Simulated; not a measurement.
**The substitutional impurity Sb_Al in AlN (F-43m) at charge +1**

One charge state (+1) of a substitutional impurity in AlN (F-43m), run in a cell of 54 host atoms with 1 Al taken out and 1 Sb put in.

Program: an electronic-structure code. Level of theory: plane-wave PAW DFT, r2SCAN; relaxation and single points of a defect supercell at fixed charge in a uniform background. Results are calculated unless marked as measured.

## 1. Starting point

The cell holds 54 atoms: 26 Al, 27 N and 1 Sb. Cell: a = 9.269 Å, b = 9.269 Å, c = 9.269 Å, α = 60.0°, β = 60.0°, γ = 60.0°. It derives from AlN (space group F-43m). Nearest the centre at fractional (0.333, 0.667, 0.667): Sb35 at 0.00 Å, N34 at 1.89 Å, N30 at 1.89 Å, N18 at 1.89 Å, N36 at 1.89 Å, Al23 at 3.09 Å, Al31 at 3.09 Å, Al5 at 3.09 Å. The cell carries charge +1.

Coordinates:

```xyz
54
Lattice="0.0000 6.5542 6.5542 6.5542 0.0000 6.5542 6.5542 6.5542 0.0000" Properties=species:S:1:pos:R:3 pbc="T T T"
Al    0.0000    0.0000    0.0000
N     1.0924    1.0924    1.0924
Al    2.1847    2.1847    0.0000
N     3.2771    3.2771    1.0924
Al    4.3695    4.3695    0.0000
N     5.4618    5.4618    1.0924
Al    2.1847    0.0000    2.1847
N     3.2771    1.0924    3.2771
Al    4.3695    2.1847    2.1847
N     5.4618    3.2771    3.2771
Al    6.5542    4.3695    2.1847
N     7.6466    5.4618    3.2771
Al    4.3695    0.0000    4.3695
N     5.4618    1.0924    5.4618
Al    6.5542    2.1847    4.3695
N     7.6466    3.2771    5.4618
Al    8.7389    4.3695    4.3695
N     9.8313    5.4618    5.4618
Al    0.0000    2.1847    2.1847
N     1.0924    3.2771    3.2771
Al    2.1847    4.3695    2.1847
N     3.2771    5.4618    3.2771
Al    4.3695    6.5542    2.1847
N     5.4618    7.6466    3.2771
Al    2.1847    2.1847    4.3695
N     3.2771    3.2771    5.4618
Al    4.3695    4.3695    4.3695
N     5.4618    5.4618    5.4618
Al    6.5542    6.5542    4.3695
N     7.6466    7.6466    5.4618
Al    4.3695    2.1847    6.5542
N     5.4618    3.2771    7.6466
Al    6.5542    4.3695    6.5542
N     7.6466    5.4618    7.6466
Sb    8.7389    6.5542    6.5542
N     9.8313    7.6466    7.6466
Al    0.0000    4.3695    4.3695
N     1.0924    5.4618    5.4618
Al    2.1847    6.5542    4.3695
N     3.2771    7.6466    5.4618
Al    4.3695    8.7389    4.3695
N     5.4618    9.8313    5.4618
Al    2.1847    4.3695    6.5542
N     3.2771    5.4618    7.6466
Al    4.3695    6.5542    6.5542
N     5.4618    7.6466    7.6466
Al    6.5542    8.7389    6.5542
N     7.6466    9.8313    7.6466
Al    4.3695    4.3695    8.7389
N     5.4618    5.4618    9.8313
Al    6.5542    6.5542    8.7389
N     7.6466    7.6466    9.8313
Al    8.7389    8.7389    8.7389
N     9.8313    9.8313    9.8313
```

Known beforehand: the electronic dielectric constant, 4.64, and the static one, 8.51, computed on the host (DFPT, PBEsol, on the r2SCAN cell), and a cell off the functional's own equilibrium shifts the ionic part.

The cell's shortest repeat is 9.3 Å.

The total moment is held at 1 μB.

## 2. Geometry, r2SCAN

Each atom starts 0.05 Å or so off its site in a random direction: a symmetric start keeps its symmetry, and would miss off-centre moves and Jahn–Teller distortions. Forces are taken at one point at (¼, ¼, ¼). The cell holds 1 electron fewer than the neutral one, with a uniform background that keeps it neutral on the whole. The electron count is odd, so at least one spin is unpaired; this run locks the moment at 1 μB.

qp1_M1.relax/input.yaml reads:

```yaml
crystal:
  lattice:
    - [0.0, 6.55418986, 6.55418986]
    - [6.55418986, 0.0, 6.55418986]
    - [6.55418986, 6.55418986, 0.0]
  atoms:
    - { symbol: Al, position: [0.0, 0.0, 0.0] }
    - { symbol: "N", position: [0.08333333, 0.08333333, 0.08333333] }
    - { symbol: Al, position: [0.0, 0.0, 0.33333333] }
    - { symbol: "N", position: [0.08333333, 0.08333333, 0.41666667] }
    - { symbol: Al, position: [0.0, 0.0, 0.66666667] }
    - { symbol: "N", position: [0.08333333, 0.08333333, 0.75] }
    - { symbol: Al, position: [0.0, 0.33333333, 0.0] }
    - { symbol: "N", position: [0.08333333, 0.41666667, 0.08333333] }
    - { symbol: Al, position: [0.0, 0.33333333, 0.33333333] }
    - { symbol: "N", position: [0.08333333, 0.41666667, 0.41666667] }
    - { symbol: Al, position: [0.0, 0.33333333, 0.66666667] }
    - { symbol: "N", position: [0.08333333, 0.41666667, 0.75] }
    - { symbol: Al, position: [0.0, 0.66666667, 0.0] }
    - { symbol: "N", position: [0.08333333, 0.75, 0.08333333] }
    - { symbol: Al, position: [0.0, 0.66666667, 0.33333333] }
    - { symbol: "N", position: [0.08333333, 0.75, 0.41666667] }
    - { symbol: Al, position: [0.0, 0.66666667, 0.66666667] }
    - { symbol: "N", position: [0.08333333, 0.75, 0.75] }
    - { symbol: Al, position: [0.33333333, 0.0, 0.0] }
    - { symbol: "N", position: [0.41666667, 0.08333333, 0.08333333] }
    - { symbol: Al, position: [0.33333333, 0.0, 0.33333333] }
    - { symbol: "N", position: [0.41666667, 0.08333333, 0.41666667] }
    - { symbol: Al, position: [0.33333333, 0.0, 0.66666667] }
    - { symbol: "N", position: [0.41666667, 0.08333333, 0.75] }
    - { symbol: Al, position: [0.33333333, 0.33333333, 0.0] }
    - { symbol: "N", position: [0.41666667, 0.41666667, 0.08333333] }
    - { symbol: Al, position: [0.33333333, 0.33333333, 0.33333333] }
    - { symbol: "N", position: [0.41666667, 0.41666667, 0.41666667] }
    - { symbol: Al, position: [0.33333333, 0.33333333, 0.66666667] }
    - { symbol: "N", position: [0.41666667, 0.41666667, 0.75] }
    - { symbol: Al, position: [0.33333333, 0.66666667, 0.0] }
    - { symbol: "N", position: [0.41666667, 0.75, 0.08333333] }
    - { symbol: Al, position: [0.33333333, 0.66666667, 0.33333333] }
    - { symbol: "N", position: [0.41666667, 0.75, 0.41666667] }
    - { symbol: Sb, position: [0.33333333, 0.66666667, 0.66666667] }
    - { symbol: "N", position: [0.41666667, 0.75, 0.75] }
    - { symbol: Al, position: [0.66666667, 0.0, 0.0] }
    - { symbol: "N", position: [0.75, 0.08333333, 0.08333333] }
    - { symbol: Al, position: [0.66666667, 0.0, 0.33333333] }
    - { symbol: "N", position: [0.75, 0.08333333, 0.41666667] }
    - { symbol: Al, position: [0.66666667, 0.0, 0.66666667] }
    - { symbol: "N", position: [0.75, 0.08333333, 0.75] }
    - { symbol: Al, position: [0.66666667, 0.33333333, 0.0] }
    - { symbol: "N", position: [0.75, 0.41666667, 0.08333333] }
    - { symbol: Al, position: [0.66666667, 0.33333333, 0.33333333] }
    - { symbol: "N", position: [0.75, 0.41666667, 0.41666667] }
    - { symbol: Al, position: [0.66666667, 0.33333333, 0.66666667] }
    - { symbol: "N", position: [0.75, 0.41666667, 0.75] }
    - { symbol: Al, position: [0.66666667, 0.66666667, 0.0] }
    - { symbol: "N", position: [0.75, 0.75, 0.08333333] }
    - { symbol: Al, position: [0.66666667, 0.66666667, 0.33333333] }
    - { symbol: "N", position: [0.75, 0.75, 0.41666667] }
    - { symbol: Al, position: [0.66666667, 0.66666667, 0.66666667] }
    - { symbol: "N", position: [0.75, 0.75, 0.75] }
  host:
    repeats: [3, 3, 3]
    atoms:
      - { symbol: Al, position: [0.0, 0.0, 0.0] }
      - { symbol: "N", position: [0.25, 0.25, 0.25] }
total_charge: 1
basis:
  ecutwfc: 500
  xc_grid: 2
hamiltonian:
  xc: r2scan
  pseudopotentials: { kind: paw, paw: { folder: soft_1 } }
kpoints:
  mp_grid: { grid: [1, 1, 1], shift: [0.25, 0.25, 0.25] }
magnetization:
  spin_polarized: true
  initial_magnetization: 1
  spin_locking: { lock_magnetization: hard }
scf:
  occupations: { method: fixed }
  max_iter: 100
output:
  forces: true
  charged_corrections:
    epsilon: 4.64
    static_epsilon: 8.51
    defect_position: [0.333333, 0.666667, 0.666667]
relax:
  f_tol: 0.02
  max_steps: 80
  random_displacement: { amplitude: 0.05, seed: 111 }
checkpoint:
  write: "../qp1_M1.relax.run"
  compress: false
  write_wavefunctions: true
  write_every: 100000
```

Run with:

```console
$ dft run input.yaml --threads 4 --pin off --max-ram 7536MiB --backend cpu --events-out ev --progress --plain --runs-dir out
```

Numbers of over 12 decimals in the logs are rounded to 6 here.

Log:

```text
[... repeated set-up lines and file paths are left out, and long positions are rounded to six places ...]
Warning: This run holds its total moment fixed (magnetization.spin_locking.lock_magnetization: hard) and mixes its density by anderson or broyden (scf.mixing.algorithm, typed or taken by auto). [...]
Engine: dft, aarch64-unknown-linux-gnu
Pseudopotentials: kind: paw
Pseudopotential: Al, paw, valence charge 3, recommended cutoff 500 eV (meta_gga), soft_1/Al.paw
Pseudopotential: N, paw, valence charge 5, recommended cutoff 500 eV (meta_gga), soft_1/N.paw
Pseudopotential: Sb, paw, valence charge 15, recommended cutoff 500 eV (meta_gga), soft_1/Sb.paw
Functional definition: r2SCAN
  parameter k0 = 0.174
  parameter k1 = 0.065
  parameter a1 = 4.9479
  exchange = r2scan_x(k0 = k0, k1 = k1, a1 = a1)
  correlation = r2scan_c
Crystal: 54 atoms, lattice volume = 563.102 Å³
Basis set: ecut = 500 eV, 14331 PW (Γ), exchange–correlation on 144×144×144 points (8 copies of the dense FFT grid, shifted against one another)
Bands: 168, of which v1, the nominal top of the filled ones, is band 114 counted from 1 (113 counted from 0)
Symmetry: 1 space group operations
k-points: 1
Non-local potential: Al, projectors of the file, l = 0: 2, l = 1: 2, l = 2: 1
Non-local potential: N, projectors of the file, l = 0: 2, l = 1: 2, l = 2: 1
Non-local potential: Sb, projectors of the file, l = 0: 2, l = 1: 2, l = 2: 2, l = 3: 1
PAW form: soft (Blöchl's): semilocal exchange-correlation on the pseudo side does not see the compensation charge
PAW frozen core: Al, regenerated for the run's functional (the file was generated under x = pbe(κ = 0.804, μ = 0.219515), c = pbe(β = 0.066725))
PAW frozen core: N, regenerated for the run's functional (the file was generated under x = pbe(κ = 0.804, μ = 0.219515), c = pbe(β = 0.066725))
PAW frozen core: Sb, regenerated for the run's functional (the file was generated under x = pbe(κ = 0.804, μ = 0.219515), c = pbe(β = 0.066725))
PAW one-centre angular grid: Al, 302 points (default); XC on 160 Gauss nodes
PAW one-centre angular grid: N, 302 points (default); XC on 160 Gauss nodes
PAW one-centre angular grid: Sb, 590 points (default); XC on 160 Gauss nodes
Initial density: superposition of atomic densities (chi_scale 0.1, normalization cell, long waves kept (reshape's long-wave potential 0.04 eV rms))
Starting moments: Σ|m| = 1 μB on 54 of 54 sites
Initial wavefunctions: pseudopotential atomic-orbital guess
Functional: x = r2scan, c = r2scan; τ floored in thin density (d = 2e-4 eV/Å³)
SCF iter   1: F=—  HF=-31057.081558 eV  |F-HF|=—  |Δ(HF+E_count)|=         —  Δρ=7.16e-2 (↑7.12e-2 ↓7.16e-2)  dr2=1.43e2  dr2_τ=3.91e0  dr2_m=2.81e-2  M=1.000 μB ∫|m|=1.010 μB  β_m=1.20  ethr=3.10e-3  ⟨swp⟩=5.0  Hψ=1150  notcnv=0  defer=102
preconditioner: auto → Resta (q_TF=auto, 2.345 Å⁻¹)  ε∞=3.2  [insulator: Δε(μ)=1.050 eV  Ē_g=15.376 eV  n_scr=112 (ndim 8)  ℏωp=23.1 eV  f_vac=0.000  ε∞_Penn≈3.2]
spin=Collinear: Resta preconditioning applied to the charge; magnetization (m = ρ↑ − ρ↓) channel mixes plain (no charge-response kernel on spin).
SCF iter   2: F=—  HF=-31028.067061 eV  |F-HF|=—  |Δ(HF+E_count)|=    2.90e1  Δρ=3.67e-2 (↑3.67e-2 ↓3.64e-2)  dr2=3.80e1  dr2_τ=3.12e-1  dr2_m=7.66e-3  M=1.000 μB ∫|m|=1.099 μB  β_m=1.20  ethr=3.10e-3  ⟨swp⟩=3.0  Hψ=584  notcnv=0  defer=102  κ⁻¹=1.0e0(r=1)
SCF iter   3: F=—  HF=-31023.252973 eV  |F-HF|=—  |Δ(HF+E_count)|=    4.81e0  Δρ=1.82e-2 (↑1.82e-2 ↓1.80e-2)  dr2=4.61e0  dr2_τ=4.76e-2  dr2_m=3.84e-3  M=1.000 μB ∫|m|=1.167 μB  β_m=1.20  ethr=3.10e-3  ⟨swp⟩=3.0  Hψ=581  notcnv=0  defer=104  κ⁻¹=5.7e-2(r=2)
SCF iter   4: F=—  HF=-31023.728216 eV  |F-HF|=—  |Δ(HF+E_count)|=   4.75e-1  Δρ=1.23e-2 (↑1.23e-2 ↓1.21e-2)  dr2=1.77e0  dr2_τ=2.40e-2  dr2_m=7.56e-4  M=1.000 μB ∫|m|=1.142 μB  β_m=1.20  ethr=2.03e-3  ⟨swp⟩=2.0  Hψ=359  notcnv=0  defer=103  κ⁻¹=5.5e-3(r=3)
SCF iter   5: F=—  HF=-31023.860862 eV  |F-HF|=—  |Δ(HF+E_count)|=   1.33e-1  Δρ=1.91e-3 (↑1.68e-3 ↓1.91e-3)  dr2=3.55e-2  dr2_τ=1.00e-3  dr2_m=4.33e-3  M=1.000 μB ∫|m|=1.126 μB  β_m=1.20  ethr=7.80e-4  ⟨swp⟩=3.0  Hψ=438  notcnv=0  defer=105  κ⁻¹=2.8e-4(r=4)
SCF iter   6: F=—  HF=-31023.890878 eV  |F-HF|=—  |Δ(HF+E_count)|=   3.00e-2  Δρ=1.46e-3 (↑1.46e-3 ↓9.81e-4)  dr2=3.18e-2  dr2_τ=2.54e-4  dr2_m=1.55e-3  M=1.000 μB ∫|m|=1.125 μB  β_m=1.20  ethr=1.56e-5  ⟨swp⟩=4.0  Hψ=474  notcnv=0  defer=105  κ⁻¹=3.2e-5(r=5)
SCF iter   7: F=—  HF=-31023.891772 eV  |F-HF|=—  |Δ(HF+E_count)|=   8.95e-4  Δρ=9.72e-4 (↑9.72e-4 ↓8.10e-4)  dr2=1.42e-2  dr2_τ=1.88e-4  dr2_m=3.01e-4  M=1.000 μB ∫|m|=1.127 μB  β_m=1.20  ethr=1.40e-5  ⟨swp⟩=2.5  Hψ=461  notcnv=0  defer=105  κ⁻¹=2.2e-5(r=6)
SCF iter   8: F=—  HF=-31023.892383 eV  |F-HF|=—  |Δ(HF+E_count)|=   6.11e-4  Δρ=4.00e-4 (↑3.74e-4 ↓4.00e-4)  dr2=1.88e-3  dr2_τ=2.56e-5  dr2_m=7.32e-5  M=1.000 μB ∫|m|=1.129 μB  β_m=1.20  ethr=6.25e-6  ⟨swp⟩=3.5  Hψ=472  notcnv=0  defer=105  κ⁻¹=6.7e-6(r=7)
SCF iter   9: F=—  HF=-31023.892795 eV  |F-HF|=—  |Δ(HF+E_count)|=   4.12e-4  Δρ=2.14e-4 (↑2.14e-4 ↓2.07e-4)  dr2=6.43e-4  dr2_τ=9.30e-6  dr2_m=1.14e-5  M=1.000 μB ∫|m|=1.130 μB  β_m=1.20  ethr=8.30e-7  ⟨swp⟩=2.0  Hψ=557  notcnv=0  defer=105  κ⁻¹=2.4e-6(r=8)
[...]
relax step   5: F+E_penalty+E_count = -31027.01233121 eV  Δ(F+E_penalty+E_count) = -1.435e-2 eV  max|allowed force component| = 5.127e-2 eV/Å  Δτ_max = 0.0075 Å  (7 SCF iters, dr2 threshold 2.52e-6 eV, accepted)
[...]
relax step   6: F+E_penalty+E_count = -31027.01346259 eV  Δ(F+E_penalty+E_count) = -1.131e-3 eV  max|allowed force component| = 1.831e-2 eV/Å  Δτ_max = 0.0028 Å  (7 SCF iters, accepted)
NSCF: frozen V_eff on 1 k-points
the band table was solved once a step of the walk had ended and its energy, with any forces and stress, was formed, with the checks that follow a solve (1939 applications of the Hamiltonian). They found nothing against the state; [...]
iter 1 solved again at ethr=9.50e-12 eV; its pass at ethr=3.10e-3 eV (dr2=2.16e-8 eV) is discarded
SCF iter   1: F=—  HF=-31027.013463 eV  |F-HF|=—  |Δ(HF+E_count)|=         —  Δρ=1.20e-6 (↑1.14e-6 ↓1.20e-6)  dr2=2.16e-8  dr2_τ=3.45e-10  dr2_m=2.93e-10  M=1.000 μB ∫|m|=1.206 μB  β_m=1.20  ethr=9.50e-12  ⟨swp⟩=1.0  Hψ=940  notcnv=0
SCF iter   2: F=-31027.013463 eV  HF=-31027.013463 eV  |F-HF|=9.50e-9  |Δ(HF+E_count)|=   9.18e-9  Δρ=8.53e-7 (↑8.35e-7 ↓8.53e-7)  dr2=1.11e-8  dr2_τ=1.17e-10  dr2_m=2.41e-11  M=1.000 μB ∫|m|=1.206 μB  ethr=9.50e-12  ⟨swp⟩=3.0  Hψ=710  notcnv=0
SCF 7 converged in 2 iterations: F = -31027.013463 eV  dr2 = 1.11e-8
NSCF: frozen V_eff on 1 k-points
the band table was solved once a step of the walk had ended and its energy, with any forces and stress, was formed, with the checks that follow a solve (1295 applications of the Hamiltonian). They found nothing against the state; [...]
SCF converged after 2 iterations
Stability not checked: this state was not tested for a lower state beside it, because the mixer in use, unlike msr1, does not test its closes by its own steps (another_mixer; see scf.mixing.algorithm and scf.lower_state_search)
Magnetization: 1.0000 μB (114.0000 up, 113.0000 down)
Absolute magnetization: 1.2068 μB (∫|ρ↑−ρ↓|, with the PAW one-centre terms)
Spin contamination: 0.0074 ħ² per cell (⟨S²⟩ above its minimum at these occupations)
Per-site moments (μB) at R_I (Å): [(0.000302289, 0.777982), (0.000472081, 0.777491), (0.000271153, 0.777908), [... 51 left out ...]
Free energy (F): -31027.013463 eV
Harris-Foulkes:  -31027.013463 eV  (|F-HF|=9.50e-9)
Internal energy: -31027.013463 eV  (E = F + TS)
E sigma→0 (E₀):  -31027.013463 eV
Fermi energy:    9.885938 (↑ 9.885938, ↓ 7.108166) eV
--- Per-component energies (eV) ---
  E_band       = 176.418459
  E_kinetic    = 4402.314093
  E_local      = -7699.130592  (includes V_loc(G=0)·N_el)
  E_nonlocal   = 1560.095998
  E_hartree    = 3004.977250
  E_xc         = -2648.043459
  E_vxc        = -3235.448220  (∫ρ·V_xc dr)
  E_paw        = -20429.595563  (= ΣΔE_a)
  E_vpaw       = -1034.400279  (= ΣTr[D̂ρ^β])
  E_aug_tail   = -0.000114  (compensation charges beyond the density's cutoff)
  E_vtau       = 173.033066  (kinetic-family band-sum trace: ∫τ·v_τ [+ j·A + Jᵃ·Aᵃ] dr)
  E_ewald      = -9215.776072
  E_core_change = -1.855003  (= ΣΔE_core)
  E_smearing   = -0.000000  (= −TS)
  E_closure    = -0.000000  (closes the sum)
  E_deformation_potential = 17.560854  (in the stress; not in F)
  Σ components = -31027.013463   (vs F -31027.013463, Δ=0.00e0)
--- Forces (eV/Å), atoms counted from 1 ---
  atom   1  Al    -0.00107981    -0.00298299     0.00047789
  atom   2  N      0.00431599     0.00058801     0.00139634
  [... 2 atoms left out ...]
  atom   5  Al    -0.00309582     0.00305859     0.00245699
  [... 7 atoms left out ...]
  atom  13  Al     0.00066451    -0.00266817     0.00716554
  [... 4 atoms left out ...]
  atom  18  N     -0.00130329    -0.00510669    -0.00580986
  [... 4 atoms left out ...]
  atom  23  Al    -0.00279227    -0.00568844    -0.00019599
  [... 6 atoms left out ...]
  atom  30  N      0.00534104    -0.00174395     0.00519736
  atom  31  Al     0.00465007    -0.00036141     0.00031986
  [... 2 atoms left out ...]
  atom  34  N      0.01876657     0.00783629    -0.00578580
  atom  35  Sb    -0.00736632    -0.00995896     0.00023500
  atom  36  N     -0.00415167     0.00191381     0.00194424
  [... 16 atoms left out ...]
  atom  53  Al     0.00138596    -0.00505871     0.00488240
  [... 1 atom left out ...]
  max |Σ_I F_I| component: 3.10e-2 eV/Å
--- Charged-cell corrections in eV (Makov–Payne, q = +1.000 e, ε = 8.510) ---
  F (periodic)     = -31027.013463  (uncorrected; the corrections below are reported, never added to it)
  E_corr1          = +0.295917  (monopole, q²α_M/2εL)
  F Makov-Payne    = -31026.717546  (F + E_corr1; no measured alignment; for a localised charge, not one spread in a band: unchecked)
  no potential alignment in this run, which stands beside a crystal: run the host's input off dft write-host-input, and read the two finished runs by dft place-levels (neither reads a slab, a wire or a sheet, whose cell leaves a vacuum)
--- Band table (eV) ---
  k-point 0 ↑: bands = ["-21.8588", "-21.8561", "-21.8249", "-21.7426", [... 160 left out ...] "18.4505", "18.8292", "18.8977", "18.9696"]
  k-point 0 ↓: bands = ["-21.8134", "-21.8119", "-21.7131", "-21.6671", [... 160 left out ...] "18.4754", "18.8684", "18.9465", "18.9782"]
--- Relaxed structure (6 steps of the walk, 6 accepted, 0 SCFs on fresh bases) ---
  F+E_penalty+E_count = -31027.01346259 eV   max|allowed force component| = 1.831e-2 eV/Å
  atoms:
    - { symbol: Al, position: [0.000213, -0.001831, 0.001056] }
    - { symbol: N, position: [0.083942, 0.081908, 0.083577] }
    [... 2 atoms left out ...]
    - { symbol: Al, position: [-0.003879, 0.003927, 0.666137] }
    [... 7 atoms left out ...]
    - { symbol: Al, position: [-0.006020, 0.662640, 0.009101] }
    [... 4 atoms left out ...]
    - { symbol: N, position: [0.057176, 0.750523, 0.762827] }
    [... 4 atoms left out ...]
    - { symbol: Al, position: [0.333417, 0.004794, 0.665878] }
    [... 6 atoms left out ...]
    - { symbol: N, position: [0.415362, 0.421501, 0.747770] }
    - { symbol: Al, position: [0.333688, 0.663032, 0.009414] }
    [... 2 atoms left out ...]
    - { symbol: N, position: [0.430526, 0.750509, 0.389212] }
    - { symbol: Sb, position: [0.325925, 0.691774, 0.658167] }
    - { symbol: N, position: [0.430652, 0.751743, 0.763181] }
    [... 16 atoms left out ...]
    - { symbol: Al, position: [0.676955, 0.663066, 0.666217] }
    [... 1 atom left out ...]
```

The job ended after 2.1 min (4 threads of Arm Neoverse V1, shared host; peak memory 1.9 GiB).

Relaxation path:

| step | energy less that of the first step (eV) | largest force component (eV/Å) |
| --- | --- | --- |
| 1 | 0.0000 | 3.0325 |
| 2 | -2.5099 | 1.1708 |
| 3 | -2.8599 | 0.9278 |
| 4 | -3.1049 | 0.2010 |
| 5 | -3.1193 | 0.0513 |
| 6 | -3.1204 | 0.0183 |

The atoms that moved most (Å, from the sites as typed, ahead of the random displacement, the mean shift of all atoms taken out):

| atom | dx | dy | dz | length |
| --- | --- | --- | --- | --- |
| N36 | 0.103 | 0.177 | 0.102 | 0.229 |
| N34 | -0.172 | -0.090 | 0.093 | 0.215 |
| N18 | 0.092 | -0.088 | -0.169 | 0.212 |
| Sb35 | 0.114 | -0.105 | 0.115 | 0.193 |
| Al53 | -0.022 | 0.064 | 0.043 | 0.080 |
| Al51 | -0.067 | 0.020 | 0.039 | 0.080 |
| Al31 | 0.043 | 0.063 | -0.023 | 0.080 |
| Al13 | 0.038 | 0.020 | -0.067 | 0.079 |

The largest force component ends at 0.0183 eV/Å, within the tolerance of 0.02 eV/Å. The energy fell by 3.12 eV, counted from the randomly displaced start.

Neighbours of Sb35 at the end:

| atom | distance (Å) |
| --- | --- |
| N30 | 2.045 |
| N18 | 2.049 |
| N34 | 2.051 |
| N36 | 2.055 |
| Al23 | 2.974 |
| Al21 | 2.976 |
| Al5 | 2.977 |
| Al53 | 3.165 |
| Al31 | 3.166 |
| Al51 | 3.171 |
| Al13 | 3.172 |
| Al33 | 3.177 |
| Al17 | 3.178 |

[end of part 1 of 2]

[Logs are printed without paths, hosts, clocks, repeated set-up lines and the standing remarks that a program may print on its own settings, such as how far it seeks lower states.]

[Hosts, paths, dates, database ids (printed as entryN), source tags and the programs' standing remarks are cut or masked in the printed files.]

[A defect's name tells the site on which it was built; relaxed atoms can leave that site.]

[For some hosts the program warned that the k-mesh of the response run may be too coarse for force constants and the static dielectric constant; such warnings are not shown here.]
